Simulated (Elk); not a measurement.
# Fe2B: which magnetic order is lowest

Does Fe2B prefer parallel or opposed moments, or none?

Main program and level: Elk 11.2.3 (patched build); PBE; all-electron APW+lo, Dirac cores, scalar-relativistic bands.

**What experiment says.**

For Fe2B, tetragonal CuAl2-type (quoted from earlier experiment), “Structural transformation and magnetic properties of (Fe0.7Co0.3)2B alloys doped with 5d elements: A combined first-principles and experimental study” (2021, arxiv:2104.13724) quotes earlier work: moment (total moment per 3d atom) about 1.9 μB [rounded literature value quoted in introduction; per 3d atom, temperature not stated].

The database entry behind the starting cell differs from later determinations by our own check (0.1 to 0.3 % short, probably kX units), so it need not match the best structure at ambient conditions.

## 1. The starting structure

The structure is tetragonal, space group I4/mcm (No. 140). The conventional cell has a = 5.099 Å, b = 5.099 Å, c = 4.240 Å, α = 90.00°, β = 90.00°, γ = 90.00°. Nearest to Fe lie 4 B at 2.18 Å and 3 Fe at 2.41 to 2.43 Å. Nearest to B lie 2 B at 2.12 Å and 8 Fe at 2.18 Å. Farther neighbours are not listed.

## 2. Start 1: ferro ++++

The parallel start comes first: it fits the smallest cell, keeps the most symmetry and shows whether parallel moments form.

The last three numbers of an atom's line are a seed field in its sphere. It points against the wanted moment and shrinks by the factor reducebf each loop.

elk.in reads:

```
tasks
  0

xctype
  20

rgkmax
  7.0

nempty
  8

swidth
  0.003675

reducebf
  0.5

epsengy
  1e-05

maxscl
  100

lmaxi
  3

spinpol
  .true.

sppath
  './'

avec
  -4.81785675473 4.81785675473 4.00621938421
  4.81785675473 -4.81785675473 4.00621938421
  4.81785675473 4.81785675473 -4.00621938421

atoms
  2
  'Fe.in'
  4
  0.1670000000 0.6670000000 0.8340000000   0.000000 0.000000 -0.140000
  0.3330000000 0.1670000000 0.5000000000   0.000000 0.000000 -0.140000
  0.8330000000 0.3330000000 0.1660000000   0.000000 0.000000 -0.140000
  0.6670000000 0.8330000000 0.5000000000   0.000000 0.000000 -0.140000
  'B.in'
  2
  0.7500000000 0.7500000000 0.0000000000   0.000000 0.000000 0.000000
  0.2500000000 0.2500000000 0.0000000000   0.000000 0.000000 0.000000

ngridk
  12 12 12
```

Launch:

```bash
OMP_NUM_THREADS=4 elk
```

Numbers of over 12 decimals in the logs are rounded to 6 here.

Log:

```text
Warning(init1): few empty states an atom for a second variation :    8.000000000
 they are its basis, with spin, DFT+U, afieldc (12 by default), in Hartree-Fock and RDMFT; 30 and more for pressures

--- INFO.OUT ---
┌─────────────────────────┐
│ Elk code version 11.2.3 │
└─────────────────────────┘

All units are atomic (Hartree, Bohr, etc.)

┌─────────────────────────────────────────────────┐
│ Ground-state run starting from atomic densities │
└─────────────────────────────────────────────────┘

Lattice vectors :
  -4.817856755       4.817856755       4.006219384
   4.817856755      -4.817856755       4.006219384
   4.817856755       4.817856755      -4.006219384

Reciprocal lattice vectors :
 -0.1360583692E-16  0.6520726567      0.7841788860
  0.6520726567     -0.1360583692E-16  0.7841788860
  0.6520726567      0.6520726567     -0.1828516724E-16

Unit cell volume      :    371.9653504
Brillouin zone volume :   0.6668637635

Muffin-tin inner radius fraction :   0.1000000000E-01

Nuclei treated as point charges

Species : 1 (Fe)
 parameters loaded from : Fe.in
 name : iron
 nuclear charge    :   -26.00000000
 electronic charge :    26.00000000
 atomic mass :    101799.2075
 muffin-tin radius :    2.250701774
 number of radial points in muffin-tin :    993
 inner part over the whole radius :   0.9928767317E-02
 number on inner part of muffin-tin    :    699
 approximate nuclear radius :   0.7160107270E-04
 number of mesh points to nuclear radius :    333
 atomic positions (lattice), magnetic fields (Cartesian) :
  1 :  -0.33300000  0.16700000 -0.16600000    0.00000000  0.00000000 -0.14000000
  2 :  -0.16700000 -0.33300000  0.50000000    0.00000000  0.00000000 -0.14000000
  3 :   0.33300000 -0.16700000  0.16600000    0.00000000  0.00000000 -0.14000000
  4 :   0.16700000  0.33300000  0.50000000    0.00000000  0.00000000 -0.14000000

Species : 2 (B)
 parameters loaded from : B.in
 name : boron
 nuclear charge    :   -5.000000000
 electronic charge :    5.000000000
 atomic mass :    19707.24742
 muffin-tin radius :    1.800000000
 number of radial points in muffin-tin :    593
 inner part over the whole radius :   0.9957276294E-02
 number on inner part of muffin-tin    :    405
 approximate nuclear radius :   0.4534157419E-04
 number of mesh points to nuclear radius :    161
 atomic positions (lattice), magnetic fields (Cartesian) :
  1 :   0.25000000  0.25000000  0.00000000    0.00000000  0.00000000  0.00000000
  2 :  -0.25000000 -0.25000000  0.00000000    0.00000000  0.00000000  0.00000000

Total number of atoms per unit cell :    6
Total muffin-tin volume :    239.8884380
 ratio of muffin-tin to unit cell volume :   0.6449214631

Spin treatment :
 spin-polarised
 global magnetic field (Cartesian) :    0.000000000       0.000000000       0.000000000
 collinear magnetisation in z-direction

Number of Bravais lattice symmetries :   16
Number of crystal symmetries         :   16
Crystal has inversion symmetry
Real symmetric eigensolver will be used

k-point grid :     12    12    12
k-point offset :    0.000000000       0.000000000       0.000000000
k-point set is reduced with full crystal symmetry group
Total number of k-points :      163

Muffin-tin radius times maximum |G+k| :    7.000000000
 using average radius
Maximum |G+k| for APW functions       :    3.332590881
Maximum (1/2)|G+k|²                   :    5.553080991
Maximum |G| for potential and density :    12.00000000
Constant for pseudocharge density :    7
 order of it for each species :   14  14
 order of it for pair densities of each species (exact exchange by exxq0 0: 14) :   11   5
Radial integration step length :    1

G-vector grid sizes :     32    32    32
Number of G-vectors :    10871

Maximum angular momentum used for
 APW functions            :    8
 outer part of muffin-tin :    6
 inner part of muffin-tin :    3

Total nuclear charge    :   -114.0000000
Total core charge       :    44.00000000
Total valence charge    :    70.00000000
Total excess charge     :    0.000000000
Total electronic charge :    114.0000000

Effective Wigner radius, rₛ :   0.9201027777

Number of empty states         :     48
Total number of valence states :    168
Total number of core states    :     44

Third-order local-orbitals added for an l without core states : T
Total number of local-orbitals :    106

Exchange-correlation functional :     20     0     0
 Perdew-Burke-Ernzerhof, Phys. Rev. Lett. 77, 3865 (1996)
 gradient requirement :    1
 generalised gradient approximation (GGA)

Smearing type :    3
 Fermi-Dirac
Smearing width :   0.3675000000E-02
Effective electronic temperature (K) :    1160.473216

Mixing type :    3
 Broyden mixing, J. Phys. A: Math. Gen. 17, L317 (1984)

Kohn-Sham potential initialised from atomic data

┌──────────────────────────────┐
│ Self-consistent loop started │
└──────────────────────────────┘

┌─────────────────┐
│ Loop number : 1 │
└─────────────────┘

Energies :
 Fermi                       :     0.293847
 sum of occupied eigenvalues :     -2972.5891064130
 electron kinetic            :      5196.6118953892
 core electron kinetic       :      4642.4830827676
 Coulomb                     :     -10107.355784628
 Coulomb potential           :     -7881.5486973919
 nuclear-nuclear             :     -915.47154428975
 electron-nuclear            :     -10536.203007031
 Hartree                     :      1344.3187666929
 Madelung                    :     -6166.5814359324
 xc potential                :     -287.18136965963
 xc effective B-field        :    -0.420674
 external B-field            :      0.000000
 exchange                    :     -225.65936106899
 correlation                 :     -5.231345
 electron entropic           :    -0.50216518628228E-02
 total energy                :     -5141.6396170020
 (external B-field energy excluded from total)

Density of states at Fermi energy :    112.7018187
 (states/Hartree/unit cell)

Estimated indirect band gap :   0.1416144216E-03
 from k-point 131 to k-point 132
Estimated direct band gap   :   0.9483899584E-03
 at k-point 14

Charges :
 core                        :    44.00000000
 valence                     :    70.00000000
 interstitial                :    6.755411643
 muffin-tins (core leakage)
  species : 1 (Fe)
   atom 1                    :    24.65808359     ( -0.2221172384E-06)
   atom 2                    :    24.65808359     ( -0.2221172384E-06)
   atom 3                    :    24.65808359     ( -0.2221172384E-06)
   atom 4                    :    24.65808359     ( -0.2221172384E-06)
  species : 2 (B)
   atom 1                    :    4.306126989     (  0.6907579947E-04)
[...]
atom 2                    :  -0.1063950759
 total in muffin-tins        :    8.842208429
 total moment                :    8.755742712

┌─────────────────┐
│ Loop number : 2 │
└─────────────────┘

Energies :
 Fermi                       :     0.293507
 sum of occupied eigenvalues :     -2972.6866110314
 electron kinetic            :      5189.3578580214
 core electron kinetic       :      4638.4107668262
 Coulomb                     :     -10107.908611954
 Coulomb potential           :     -7881.1671043324
 nuclear-nuclear             :     -915.47154428975
 electron-nuclear            :     -10537.697467404
 Hartree                     :      1345.2603997394
 Madelung                    :     -6167.3250597880
 xc potential                :     -280.44502472626
 xc effective B-field        :    -0.420818
 external B-field            :      0.000000
 exchange                    :     -225.71075501482
 correlation                 :     -5.231585
 electron entropic           :    -0.50103038656231E-02
 total energy                :     -5149.4981042323
 (external B-field energy excluded from total)

Density of states at Fermi energy :    112.5015864
 (states/Hartree/unit cell)

Estimated indirect band gap :   0.1267339440E-03
 from k-point 132 to k-point 89
Estimated direct band gap   :   0.9158767947E-03
 at k-point 14

Charges :
 core                        :    44.00000000
 valence                     :    70.00000000
 interstitial                :    6.737638129
 muffin-tins (core leakage)
  species : 1 (Fe)
   atom 1                    :    24.66897924     ( -0.2221172579E-06)
   atom 2                    :    24.66897924     ( -0.2221172579E-06)
   atom 3                    :    24.66897924     ( -0.2221172579E-06)
   atom 4                    :    24.66897924     ( -0.2221172579E-06)
  species : 2 (B)
   atom 1                    :    4.293222463     (  0.6911455399E-04)
   atom 2                    :    4.293222463     (  0.6911455399E-04)
 total in muffin-tins        :    107.2623619
 total calculated charge     :    113.9992720
 total charge                :    114.0000000
 error                       :   0.7279903147E-03

Moments :
 interstitial                :  -0.8840857526E-01
 muffin-tins
  species : 1 (Fe)
   atom 1                    :    2.263758718
   atom 2                    :    2.263758718
   atom 3                    :    2.263758718
   atom 4                    :    2.263758718
  species : 2 (B)
   atom 1                    :  -0.1066029211
   atom 2                    :  -0.1066029211
 total in muffin-tins        :    8.841829030
 total moment                :    8.753420455

RMS change in Kohn-Sham potential (target) :    5.941866542     (  0.1000000000E-05)
Absolute change in total energy (target)   :    7.858487230     (  0.1000000000E-04)

[... loops 3 to 20 left out ...]

┌──────────────────┐
│ Loop number : 21 │
└──────────────────┘

Energies :
 Fermi                       :     0.380682
 sum of occupied eigenvalues :     -2963.3572120706
 electron kinetic            :      5209.6237375625
 core electron kinetic       :      4642.3701397882
 Coulomb                     :     -10118.619523130
 Coulomb potential           :     -7871.9657770435
 nuclear-nuclear             :     -915.47154428975
 electron-nuclear            :     -10568.543183703
 Hartree                     :      1365.3952048621
 Madelung                    :     -6182.6366346086
 xc potential                :     -300.69568305537
 xc effective B-field        :    -0.319492
 external B-field            :      0.000000
 exchange                    :     -226.73652969879
 correlation                 :     -5.241951
 electron entropic           :    -0.56580331358591E-02
 total energy                :     -5140.9799247911
 (external B-field energy excluded from total)

Density of states at Fermi energy :    126.0192119
 (states/Hartree/unit cell)

Estimated indirect band gap :   0.5130547905E-04
 from k-point 160 to k-point 14
Estimated direct band gap   :   0.8901448216E-03
 at k-point 80

Charges :
 core                        :    44.00000000
 valence                     :    70.00000000
 interstitial                :    6.332391436
 muffin-tins (core leakage)
  species : 1 (Fe)
   atom 1                    :    24.91849233     ( -0.2221171975E-06)
   atom 2                    :    24.91849233     ( -0.2221171975E-06)
   atom 3                    :    24.91849233     ( -0.2221171975E-06)
   atom 4                    :    24.91849233     ( -0.2221171975E-06)
  species : 2 (B)
   atom 1                    :    3.996819615     (  0.6853447715E-04)
   atom 2                    :    3.996819615     (  0.6853447715E-04)
 total in muffin-tins        :    107.6676086
 total calculated charge     :    113.9992293
 total charge                :    114.0000000
 error                       :   0.7706917587E-03

Moments :
 interstitial                :  -0.1456219799
 muffin-tins
  species : 1 (Fe)
   atom 1                    :    1.957101663
   atom 2                    :    1.957101663
   atom 3                    :    1.957101663
   atom 4                    :    1.957101663
  species : 2 (B)
   atom 1                    :  -0.1187652414
   atom 2                    :  -0.1187652414
 total in muffin-tins        :    7.590876169
 total moment                :    7.445254189

RMS change in Kohn-Sham potential (target) :   0.7798697164E-06 (  0.1000000000E-05)
Absolute change in total energy (target)   :   0.2121054422E-05 (  0.1000000000E-04)

Convergence targets achieved

┌──────────────────┐
│ Loop number : 22 │
└──────────────────┘

Energies :
 Fermi                       :     0.380681
 sum of occupied eigenvalues :     -2963.3572263613
 electron kinetic            :      5209.6237394745
 core electron kinetic       :      4642.3701287198
 Coulomb                     :     -10118.619541859
 Coulomb potential           :     -7871.9657637715
 nuclear-nuclear             :     -915.47154428975
 electron-nuclear            :     -10568.543235368
 Hartree                     :      1365.3952377988
 Madelung                    :     -6182.6366599736
 xc potential                :     -300.69571300232
 xc effective B-field        :    -0.319489
 external B-field            :      0.000000
 exchange                    :     -226.73652983615
 correlation                 :     -5.241952
 electron entropic           :    -0.56580652367446E-02
 total energy                :     -5140.9799419399
 (external B-field energy excluded from total)

Density of states at Fermi energy :    126.0199314
 (states/Hartree/unit cell)

Estimated indirect band gap :   0.5130769659E-04
 from k-point 160 to k-point 14
Estimated direct band gap   :   0.8902202566E-03
 at k-point 80

Charges :
 core                        :    44.00000000
 valence                     :    70.00000000
 interstitial                :    6.332390518
 muffin-tins (core leakage)
  species : 1 (Fe)
   atom 1                    :    24.91849282     ( -0.2221171265E-06)
   atom 2                    :    24.91849282     ( -0.2221171265E-06)
   atom 3                    :    24.91849282     ( -0.2221171265E-06)
   atom 4                    :    24.91849282     ( -0.2221171265E-06)
  species : 2 (B)
   atom 1                    :    3.996819104     (  0.6853447347E-04)
   atom 2                    :    3.996819104     (  0.6853447347E-04)
 total in muffin-tins        :    107.6676095
 total calculated charge     :    113.9992293
 total charge                :    114.0000000
 error                       :   0.7706924381E-03

Moments :
 interstitial                :  -0.1456194057
 muffin-tins
  species : 1 (Fe)
   atom 1                    :    1.957093052
   atom 2                    :    1.957093052
   atom 3                    :    1.957093052
   atom 4                    :    1.957093052
  species : 2 (B)
   atom 1                    :  -0.1187642724
   atom 2                    :  -0.1187642724
 total in muffin-tins        :    7.590843664
 total moment                :    7.445224258

┌──────────────────────────────┐
│ Self-consistent loop stopped │
└──────────────────────────────┘

Wrote STATE.OUT
```

It took 20 min on 4 threads of Arm Neoverse V2, shared host; peak memory 0.58 GiB; 79 min of CPU time.

Spin moment in the muffin-tin sphere by atom:

```tsv
atom	spin moment in the muffin-tin sphere (μB)
Fe1	1.96
Fe2	1.96
Fe3	1.96
Fe4	1.96
B5	-0.12
B6	-0.12
```

Read from the output:

| Quantity | Value |
| --- | --- |
| density of states at the Fermi level | 4.631 states/eV/cell |
| moment between the spheres | -0.1456 μB |
| magnetization | 7.445 μB |
| final state | ferromagnetic |

After 22 cycles the largest moment stands at 1.96 μB.

(Part 1 of 2 ends here.)

[Logs and program files are shortened in this print: banners, set-up blocks, solver, clock and traceback lines can be left out without a mark of their own.]

[Logs are printed without paths, hosts, clocks, repeated set-up lines and the standing remarks that a program may print on its own settings, such as how far it seeks lower states.]

[Hosts, paths, dates, database ids (printed as entryN), source tags and the programs' standing remarks are cut or masked in the printed files.]

[Where a cell is said to come from a database of computed structures, the database is the Materials Project.]
